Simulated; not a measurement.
## Cr2CdS4: parallel and opposed starts

A self-consistent run ends on one state, which hangs on the start. Several orders of Cr2CdS4 are therefore started and their energies compared.

Program: an electronic-structure code. Level of theory: PBEsol with U = 3.5 eV on Cr d; plane-wave spin-polarised DFT, collinear, default PAW files, self-consistent single point. Results are calculated unless marked as measured.

## Step 1: Starting point

The structure is cubic, space group Fd-3m (No. 227). Conventional cell: a = 10.217 Å, b = 10.217 Å, c = 10.217 Å, α = 90.00°, β = 90.00°, γ = 90.00°. Cr has 6 S at 2.42 Å nearest. Nearest to Cd lie 4 S at 2.47 Å. Nearest to S lie 3 Cr at 2.42 Å and 1 Cd at 2.47 Å. Farther neighbours and most contacts between anions are not listed.

## Step 2: Order 1, typed as ferro ++++

The density is converged from the given moments; the state reached depends on that start.

All moments start parallel, the simplest order.

The input, input.yaml:

```yaml
crystal:
  lattice:
    - [0.0, 5.1087, 5.1087]
    - [5.1087, 0.0, 5.1087]
    - [5.1087, 5.1087, 0.0]
  atoms:
    - { symbol: Cr, position: [0.625, 0.625, 0.625], spin: 3.0 }
    - { symbol: Cr, position: [0.125, 0.625, 0.625], spin: 3.0 }
    - { symbol: Cr, position: [0.625, 0.625, 0.125], spin: 3.0 }
    - { symbol: Cr, position: [0.625, 0.125, 0.625], spin: 3.0 }
    - { symbol: Cd, position: [0.0, 0.0, 0.0] }
    - { symbol: Cd, position: [0.25, 0.25, 0.25] }
    - { symbol: S, position: [0.3893, 0.3893, 0.3893] }
    - { symbol: S, position: [0.4179, 0.8607, 0.8607] }
    - { symbol: S, position: [0.3893, 0.3893, 0.8321] }
    - { symbol: S, position: [0.8607, 0.4179, 0.8607] }
    - { symbol: S, position: [0.8321, 0.3893, 0.3893] }
    - { symbol: S, position: [0.8607, 0.8607, 0.8607] }
    - { symbol: S, position: [0.3893, 0.8321, 0.3893] }
    - { symbol: S, position: [0.8607, 0.8607, 0.4179] }
magnetization:
  spin_polarized: true
kpoints:
  mp_grid: { grid: [6, 6, 6] }
hamiltonian:
  xc: pbesol
  hubbard:
    sites: [{ species: Cr, l: d, u_eff: 3.5 }]
    projectors: ortho-atomic
scf:
  occupations: { method: fermi_dirac, width: 0.1 }
checkpoint:
  write: ground.run
  compress: false
  write_wavefunctions: false
  write_every: 100000
```

Command:

```bash
> dft run input.yaml --threads 4 --pin off --max-ram 15360MiB --backend cpu --events-out ev --progress --plain --runs-dir out
```

Numbers of over 12 decimals in the logs are rounded to 6 here.

The log of the run:

```text
Engine: dft, aarch64-unknown-linux-gnu
Pseudopotentials: kind: paw
Pseudopotential: Cr, paw, valence charge 14, recommended cutoff 420 eV (normal), Cr.paw
Pseudopotential: Cd, paw, valence charge 20, recommended cutoff 420 eV (normal), Cd.paw
Pseudopotential: S, paw, valence charge 6, recommended cutoff 420 eV (normal), S.paw
Functional definition: PBEsol
  exchange = pbesol_x
  correlation = pbesol_c
Crystal: 14 atoms, lattice volume = 266.662 Å³
Basis set: ecut = 420 eV, 5161 PW (Γ)
Bands: 94, of which v1, the nominal top of the filled ones, is band 72 counted from 1 (71 counted from 0)
Symmetry: 48 space group operations
Space group: Fd-3m (ITA 227), of the structure as read, at distance tolerance 6.4e-5 Å
Magnetic group: BNS 227.128 (UNI 1630), of the structure as read, at distance tolerance 6.4e-5 Å
k-points: 16 of 216
Non-local potential: Cr, projectors of the file, l = 0: 3, l = 1: 2, l = 2: 3, l = 3: 1
Non-local potential: Cd, projectors of the file, l = 0: 3, l = 1: 2, l = 2: 2, l = 3: 1
Non-local potential: S, projectors of the file, l = 0: 2, l = 1: 2, l = 2: 2
PAW form: soft (Blöchl's): semilocal exchange-correlation on the pseudo side does not see the compensation charge
PAW frozen core: Cr, regenerated for the run's functional, and the local potential with it (the file was generated under x = pbe(κ = 0.804, μ = 0.219515), c = pbe(β = 0.066725))
PAW frozen core: Cd, regenerated for the run's functional, and the local potential with it (the file was generated under x = pbe(κ = 0.804, μ = 0.219515), c = pbe(β = 0.066725))
PAW frozen core: S, regenerated for the run's functional, and the local potential with it (the file was generated under x = pbe(κ = 0.804, μ = 0.219515), c = pbe(β = 0.066725))
PAW one-centre angular grid: Cr, 590 points (default); XC on 64 Gauss nodes
PAW one-centre angular grid: Cd, 590 points (default); XC on 64 Gauss nodes
PAW one-centre angular grid: S, 110 points (default); XC on 64 Gauss nodes
Initial density: superposition of atomic densities (chi_scale 0.1, normalization cell, long waves kept (reshape's long-wave potential 0.03 eV rms))
Starting moments: Σ|m| = 12 μB on 4 of 14 sites
Initial wavefunctions: pseudopotential atomic-orbital guess
Functional: x = pbesol(κ = 0.804, μ = 0.123457), c = pbesol(β = 0.046)
SCF iter   1: F=—  HF=-36843.399819 eV  |F-HF|=—  |Δ(HF+E_count)|=         —  Δρ=3.90e-2 (↑3.90e-2 ↓2.99e-2)  dr2=7.95e0  dr2_m=9.55e-1  M=12.000 μB ∫|m|=14.495 μB  β_m=1.00  ethr=3.10e-3  ⟨swp⟩=6.6  Hψ=11260  notcnv=0  defer=8
preconditioner: auto → Resta (q_TF=auto, 2.462 Å⁻¹)  ε∞=6.3  [insulator: Δε(μ)=0.652 eV  Ē_g=9.704 eV  σ=0.100 eV  W_gap=0.89  n_scr=64 (ndim 8)  ℏωp=22.3 eV  f_vac=0.001  D(μ)=0.19/eV (n_scr^D=0)  ε∞_Penn≈6.3]
spin=Collinear: Resta preconditioning applied to the charge; magnetization (m = ρ↑ − ρ↓) channel mixes plain (no charge-response kernel on spin).
SCF iter   2: F=—  HF=-36844.776517 eV  |F-HF|=—  |Δ(HF+E_count)|=    1.38e0  Δρ=1.70e-2 (↑1.34e-2 ↓1.70e-2)  dr2=1.57e0  dr2_m=1.41e-1  M=12.000 μB ∫|m|=15.658 μB  β_m=1.00  ethr=3.10e-3  ⟨swp⟩=2.0  Hψ=5426  notcnv=0  defer=267
SCF iter   3: F=—  HF=-36844.995504 eV  |F-HF|=—  |Δ(HF+E_count)|=   2.19e-1  Δρ=8.08e-3 (↑8.08e-3 ↓8.00e-3)  dr2=5.65e-1  dr2_m=5.58e-3  M=12.000 μB ∫|m|=15.855 μB  β_m=1.00  ethr=1.09e-3  ⟨swp⟩=2.4  Hψ=3490  notcnv=0  defer=267
SCF iter   4: F=—  HF=-36845.214948 eV  |F-HF|=—  |Δ(HF+E_count)|=   2.19e-1  Δρ=2.24e-3 (↑2.24e-3 ↓2.16e-3)  dr2=4.49e-2  dr2_m=2.03e-4  M=12.000 μB ∫|m|=15.854 μB  β_m=1.00  ethr=3.93e-4  ⟨swp⟩=2.4  Hψ=4526  notcnv=0  defer=267
SCF iter   5: F=—  HF=-36845.419914 eV  |F-HF|=—  |Δ(HF+E_count)|=   2.05e-1  Δρ=1.08e-3 (↑1.08e-3 ↓8.45e-4)  dr2=8.55e-3  dr2_m=7.68e-4  M=12.000 μB ∫|m|=15.758 μB  β_m=0.30  ethr=3.12e-5  ⟨swp⟩=2.2  Hψ=5346  notcnv=0  defer=273
Mixer restart at iter 5: flushing history
spin-set hold released at iteration 5 (site moments contracting): the magnetisation degrees of freedom join the quasi-Newton model from the next iteration; the mixer history was flushed
SCF iter   6: F=—  HF=-36845.535247 eV  |F-HF|=—  |Δ(HF+E_count)|=   1.15e-1  Δρ=1.37e-3 (↑1.37e-3 ↓7.65e-4)  dr2=7.19e-3  dr2_m=1.86e-3  M=12.000 μB ∫|m|=15.672 μB  β_m=0.65  ethr=5.94e-6  ⟨swp⟩=2.0  Hψ=3490  notcnv=0  defer=272
SCF iter   7: F=—  HF=-36845.680030 eV  |F-HF|=—  |Δ(HF+E_count)|=   1.45e-1  Δρ=1.17e-3 (↑7.56e-4 ↓1.17e-3)  dr2=1.76e-3  dr2_m=1.82e-3  M=12.000 μB ∫|m|=15.368 μB  β_m=0.79  ethr=5.00e-6  ⟨swp⟩=2.5  Hψ=5372  notcnv=0  defer=272
SCF iter   8: F=—  HF=-36845.684559 eV  |F-HF|=—  |Δ(HF+E_count)|=   4.53e-3  Δρ=1.72e-3 (↑1.72e-3 ↓3.05e-4)  dr2=6.77e-3  dr2_m=2.38e-3  M=12.000 μB ∫|m|=15.256 μB  β_m=0.89  ethr=1.22e-6  ⟨swp⟩=2.0  Hψ=5286  notcnv=0  defer=270
SCF iter   9: F=—  HF=-36845.686003 eV  |F-HF|=—  |Δ(HF+E_count)|=   1.44e-3  Δρ=2.41e-4 (↑2.40e-4 ↓2.41e-4)  dr2=6.88e-4  dr2_m=6.75e-6  M=12.000 μB ∫|m|=15.169 μB  β_m=0.86  ethr=1.22e-6  ⟨swp⟩=2.1  Hψ=5054  notcnv=0  defer=271
SCF iter  10: F=—  HF=-36845.685936 eV  |F-HF|=—  |Δ(HF+E_count)|=   6.70e-5  Δρ=5.95e-5 (↑5.74e-5 ↓5.95e-5)  dr2=2.59e-5  dr2_m=3.33e-7  M=12.000 μB ∫|m|=15.146 μB  β_m=0.75  ethr=4.77e-7  ⟨swp⟩=2.5  Hψ=4668  notcnv=0  defer=273
SCF iter  11: F=—  HF=-36845.685929 eV  |F-HF|=—  |Δ(HF+E_count)|=   6.82e-6  Δρ=1.51e-5 (↑1.51e-5 ↓6.95e-6)  dr2=6.62e-7  dr2_m=1.10e-7  M=12.000 μB ∫|m|=15.142 μB  β_m=0.87  ethr=1.80e-8  ⟨swp⟩=2.0  Hψ=4810  notcnv=0  defer=276
SCF iter  12: F=—  HF=-36845.685930 eV  |F-HF|=—  |Δ(HF+E_count)|=   3.21e-7  Δρ=6.63e-6 (↑6.63e-6 ↓3.11e-6)  dr2=2.23e-7  dr2_m=1.10e-8  M=12.000 μB ∫|m|=15.141 μB  β_m=0.94  ethr=4.60e-10  ⟨swp⟩=2.0  Hψ=3767  notcnv=0  defer=276
SCF iter  13: F=-36845.685930 eV  HF=-36845.685930 eV  |F-HF|=7.81e-9  |Δ(HF+E_count)|=   5.05e-9  Δρ=1.31e-6 (↑1.31e-6 ↓7.47e-7)  dr2=1.35e-8  dr2_m=4.23e-10  M=12.000 μB ∫|m|=15.141 μB  ethr=6.94e-11  ⟨swp⟩=2.5  Hψ=5452  notcnv=0
SCF 1 converged in 13 iterations: F = -36845.685930 eV  dr2 = 1.35e-8
  greatest PAW one-centre occupation: 1.000 electrons in one spin orbital (limit 2), on the Cd atom at site 5 (counted from 0), in its partial waves of l = 0
SCF converged after 13 iterations
Magnetization: 12.0003 μB (78.0002 up, 65.9998 down)
Absolute magnetization: 15.1411 μB (∫|ρ↑−ρ↓|, with the PAW one-centre terms)
Spin contamination: 0.6547 ħ² per cell (⟨S²⟩ above its minimum at these occupations)
Per-site moments (μB) at R_I (Å): [(2.949864, 0.997049), (2.949864, 0.997049), (2.949864, 0.997049), (2.949864, 0.997049), (-0.00255955, 1.016895), (-0.00255955, 1.016895), (-0.149927, 0.997049), (-0.149927, 0.997049), (-0.149927, 0.997049), (-0.149927, 0.997049), (-0.149927, 0.997049), (-0.149927, 0.997049), (-0.149927, 0.997049), (-0.149927, 0.997049)]
Free energy (F): -36845.685930 eV
Harris-Foulkes:  -36845.685930 eV  (|F-HF|=7.81e-9)
Internal energy: -36845.683541 eV  (E = F + TS)
E sigma→0 (E₀):  -36845.684736 eV
Entropy (-TS):   -0.002388 eV (-0.171 meV/atom)
Fermi energy:    8.963475 eV
--- Per-component energies (eV) ---
  E_band       = -2043.963231
  E_kinetic    = 3230.944713
  E_local      = -16187.767921  (includes V_loc(G=0)·N_el)
  E_nonlocal   = 633.108104
  E_hartree    = 7112.655694
  E_xc         = -1671.841917
  E_vxc        = -1847.912568  (∫ρ·V_xc dr)
  E_hubbard    = 7.553455  (on-site DFT+U / exact-exchange correction)
  E_vhub       = -17.714345  (the Hubbard potential's part of the band-sum identity)
  E_paw        = -17376.651295  (= ΣΔE_a)
  E_vpaw       = -2079.924938  (= ΣTr[D̂ρ^β])
  E_aug_tail   = 0.001557  (compensation charges beyond the density's cutoff)
  E_ewald      = -12595.505444
  E_core_change = 1.819512  (= ΣΔE_core)
  E_smearing   = -0.002388  (= −TS)
  E_closure    = -0.000000  (closes the sum)
  Σ components = -36845.685930   (vs F -36845.685930, Δ=0.00e0)
Occupation matrices written to <dir>
```

The job ended after 16 s (4 threads of Arm Neoverse V2, shared host; peak memory 1.3 GiB).

Site moment by atom:

```tsv
atom	site moment (μB)
Cr1	2.95
Cr2	2.95
Cr3	2.95
Cr4	2.95
Cd5	0.00
Cd6	0.00
S7	-0.15
S8	-0.15
S9	-0.15
S10	-0.15
S11	-0.15
S12	-0.15
S13	-0.15
S14	-0.15
```

The run ends ferromagnetic, with moments up to 2.95 μB.

## Step 3: Start 2: antiferro ++−−

Now an order with opposed moments, at the same cutoff and smearing.

The shells start from the occupation matrices of the lowest run so far, in the hope that the orders share one orbital state.

The input, input.yaml:

```yaml
crystal:
  lattice:
    - [0.0, 5.1087, 5.1087]
    - [5.1087, 0.0, 5.1087]
    - [5.1087, 5.1087, 0.0]
  atoms:
    - { symbol: Cr, position: [0.625, 0.625, 0.625], spin: 3.0 }
    - { symbol: Cr, position: [0.125, 0.625, 0.625], spin: 3.0 }
    - { symbol: Cr, position: [0.625, 0.625, 0.125], spin: -3.0 }
    - { symbol: Cr, position: [0.625, 0.125, 0.625], spin: -3.0 }
    - { symbol: Cd, position: [0.0, 0.0, 0.0] }
    - { symbol: Cd, position: [0.25, 0.25, 0.25] }
    - { symbol: S, position: [0.3893, 0.3893, 0.3893] }
    - { symbol: S, position: [0.4179, 0.8607, 0.8607] }
    - { symbol: S, position: [0.3893, 0.3893, 0.8321] }
    - { symbol: S, position: [0.8607, 0.4179, 0.8607] }
    - { symbol: S, position: [0.8321, 0.3893, 0.3893] }
    - { symbol: S, position: [0.8607, 0.8607, 0.8607] }
    - { symbol: S, position: [0.3893, 0.8321, 0.3893] }
    - { symbol: S, position: [0.8607, 0.8607, 0.4179] }
magnetization:
  spin_polarized: true
kpoints:
  mp_grid: { grid: [6, 6, 6] }
hamiltonian:
  xc: pbesol
  hubbard:
    occupation_matrices:
      a0_more:
        matrix:
          - [0.5274, 0.0003, 0.0003, 0.0, 0.0006]
          - [0.0003, 0.9855, -0.0015, 0.0005, 0.0015]
          - [0.0003, -0.0015, 0.9855, -0.0005, 0.0015]
          - [0.0, 0.0005, -0.0005, 0.5274, 0.0]
          - [0.0006, 0.0015, 0.0015, 0.0, 0.9855]
      a0_less:
        matrix:
          - [0.255, -0.0028, -0.0028, 0.0, -0.0057]
          - [-0.0028, 0.0558, 0.0011, -0.0049, -0.0011]
          - [-0.0028, 0.0011, 0.0558, 0.0049, -0.0011]
          - [0.0, -0.0049, 0.0049, 0.255, 0.0]
          - [-0.0057, -0.0011, -0.0011, 0.0, 0.0558]
      a1_more:
        matrix:
          - [0.5274, -0.0003, 0.0003, 0.0, -0.0006]
          - [-0.0003, 0.9855, 0.0015, -0.0005, 0.0015]
          - [0.0003, 0.0015, 0.9855, -0.0005, -0.0015]
          - [0.0, -0.0005, -0.0005, 0.5274, 0.0]
          - [-0.0006, 0.0015, -0.0015, 0.0, 0.9855]
      a1_less:
        matrix:
          - [0.255, 0.0028, -0.0028, 0.0, 0.0057]
          - [0.0028, 0.0558, -0.0011, 0.0049, -0.0011]
          - [-0.0028, -0.0011, 0.0558, 0.0049, 0.0011]
          - [0.0, 0.0049, 0.0049, 0.255, 0.0]
          - [0.0057, -0.0011, 0.0011, 0.0, 0.0558]
      a2_more:
        matrix:
          - [0.5274, -0.0003, -0.0003, 0.0, 0.0006]
          - [-0.0003, 0.9855, -0.0015, -0.0005, -0.0015]
          - [-0.0003, -0.0015, 0.9855, 0.0005, -0.0015]
          - [0.0, -0.0005, 0.0005, 0.5274, 0.0]
          - [0.0006, -0.0015, -0.0015, 0.0, 0.9855]
      a2_less:
        matrix:
          - [0.255, 0.0028, 0.0028, 0.0, -0.0057]
          - [0.0028, 0.0558, 0.0011, 0.0049, 0.0011]
          - [0.0028, 0.0011, 0.0558, -0.0049, 0.0011]
          - [0.0, 0.0049, -0.0049, 0.255, 0.0]
          - [-0.0057, 0.0011, 0.0011, 0.0, 0.0558]
      a3_more:
        matrix:
          - [0.5274, 0.0003, -0.0003, 0.0, -0.0006]
          - [0.0003, 0.9855, 0.0015, 0.0005, -0.0015]
          - [-0.0003, 0.0015, 0.9855, 0.0005, 0.0015]
          - [0.0, 0.0005, 0.0005, 0.5274, 0.0]
          - [-0.0006, -0.0015, 0.0015, 0.0, 0.9855]
      a3_less:
        matrix:
          - [0.255, -0.0028, 0.0028, 0.0, 0.0057]
          - [-0.0028, 0.0558, -0.0011, -0.0049, 0.0011]
          - [0.0028, -0.0011, 0.0558, -0.0049, -0.0011]
          - [0.0, -0.0049, -0.0049, 0.255, 0.0]
          - [0.0057, 0.0011, -0.0011, 0.0, 0.0558]
    sites:
      - { site: 0, l: d, u_eff: 3.5, starting_ns: [{ spin: up, occupation_matrix: a0_more }, { spin: down, occupation_matrix: a0_less }] }
      - { site: 1, l: d, u_eff: 3.5, starting_ns: [{ spin: up, occupation_matrix: a1_more }, { spin: down, occupation_matrix: a1_less }] }
      - { site: 2, l: d, u_eff: 3.5, starting_ns: [{ spin: up, occupation_matrix: a2_less }, { spin: down, occupation_matrix: a2_more }] }
      - { site: 3, l: d, u_eff: 3.5, starting_ns: [{ spin: up, occupation_matrix: a3_less }, { spin: down, occupation_matrix: a3_more }] }
    projectors: ortho-atomic
scf:
  occupations: { method: fermi_dirac, width: 0.1 }
  lower_state_search: "off"
checkpoint:
  write: ground.run
  compress: false
  write_wavefunctions: false
  write_every: 100000
```

The log of the run:

```text
Warning: crystal.symmetry: narrowed to the stabiliser of the occupation matrices — unitary ops 8 → 4, anti-unitary 8 → 4; lowered by the specified shells (site 0, l: d), (site 1, l: d), (site 2, l: d), (site 3, l: d); largest admitted image defect 4.4e-16, smallest excluded 5.6e-5 — at a rounding scale rather than a splitting's, so precision (not physics) most likely lowered the group: (i) a fixed point transcribed at too few decimals — re-emit the block at full precision (to 7 decimals or more, rounded to nearest) from a symmetrised source (a converged report's `n_mat` / `n_mat_spinor`) (of a frozen-density pass: [rest of the remark cut]
[...]
Crystal: 14 atoms, lattice volume = 266.662 Å³
Basis set: ecut = 420 eV, 5161 PW (Γ)
Bands: 94, of which v1, the nominal top of the filled ones, is band 72 counted from 1 (71 counted from 0)
Symmetry: 4 space group operations
k-points: 68 of 216
[...]
Starting moments: Σ|m| = 12 μB on 4 of 14 sites
[...]
SCF iter   1: F=—  HF=-36845.724020 eV  |F-HF|=—  |Δ(HF+E_count)|=         —  Δρ=4.11e-2 (↑4.11e-2 ↓4.11e-2)  dr2=1.20e1  dr2_m=1.30e0  M=0.000 μB ∫|m|=13.244 μB  β_m=1.00  ethr=3.10e-3  ⟨swp⟩=6.1  Hψ=47954  notcnv=0  defer=113
[...]
SCF iter  13: F=-36845.431693 eV  HF=-36845.431693 eV  |F-HF|=9.46e-10  |Δ(HF+E_count)|=   3.37e-7  Δρ=2.53e-6 (↑2.53e-6 ↓2.51e-6)  dr2=3.29e-8  dr2_m=7.97e-9  M=0.000 μB ∫|m|=14.367 μB  ethr=6.94e-11  ⟨swp⟩=2.0  Hψ=35759  notcnv=0
SCF 1 converged in 13 iterations: F = -36845.431693 eV  dr2 = 3.29e-8
[...]
SCF converged after 13 iterations
Magnetization: 0.0000 μB (72.0000 up, 72.0000 down)
Absolute magnetization: 14.3706 μB (∫|ρ↑−ρ↓|, with the PAW one-centre terms)
[...]
Per-site moments (μB) at R_I (Å): [(2.885655, 0.997049), (2.885655, 0.997049), (-2.885655, 0.997049), (-2.885655, 0.997049), (-2.6447575332596063e-8, 1.016895), (-2.64475751708427e-8, 1.016895), (0.045492, 0.997049), (0.045492, 0.997049), (-0.045493, 0.997049), (-0.045493, 0.997049), (0.045492, 0.997049), (0.045492, 0.997049), (-0.045493, 0.997049), (-0.045493, 0.997049)]
Free energy (F): -36845.431693 eV
[...]
Internal energy: -36845.430042 eV  (E = F + TS)
E sigma→0 (E₀):  -36845.430868 eV
Entropy (-TS):   -0.001652 eV (-0.118 meV/atom)
Fermi energy:    8.944899 eV
[...]
--- Specified on-site occupations, and those of the state reported ---
  electrons in the specified blocks: 18.7548 specified, 18.7339 found
  site 0 (l=d) ↑: largest change of an orbital's occupation 0.0308; electrons 4.0113 specified, 3.9781 found; spectral distance 0.0301
[...]
site 2 (l=d) ↓: largest change of an orbital's occupation 0.0308; electrons 4.0113 specified, 3.9781 found; spectral distance 0.0301
[...]
Occupation matrices written to <dir>
```

Run time: 64 s. Hardware: 4 threads; peak memory 2.9 GiB.

Site moment by atom:

```tsv
atom	site moment (μB)
Cr1	2.89
Cr2	2.89
Cr3	-2.89
Cr4	-2.89
Cd5	0.00
Cd6	0.00
S7	0.05
S8	0.05
S9	-0.05
S10	-0.05
S11	0.05
S12	0.05
S13	-0.05
S14	-0.05
```

The run ends antiferromagnetic, with moments up to 2.89 μB, 18.2 meV an atom above the first run in free energy.

(Continued in part 2 of 2.)

[Logs and program files are shortened in this print: banners, set-up blocks, solver, clock and traceback lines can be left out without a mark of their own.]

[Logs are printed without paths, hosts, clocks, repeated set-up lines and the standing remarks that a program may print on its own settings, such as how far it seeks lower states.]

[Hosts, paths, dates, database ids (printed as entryN), source tags and the programs' standing remarks are cut or masked in the printed files.]

[Where a cell is said to come from a database of computed structures, the database is the Materials Project.]
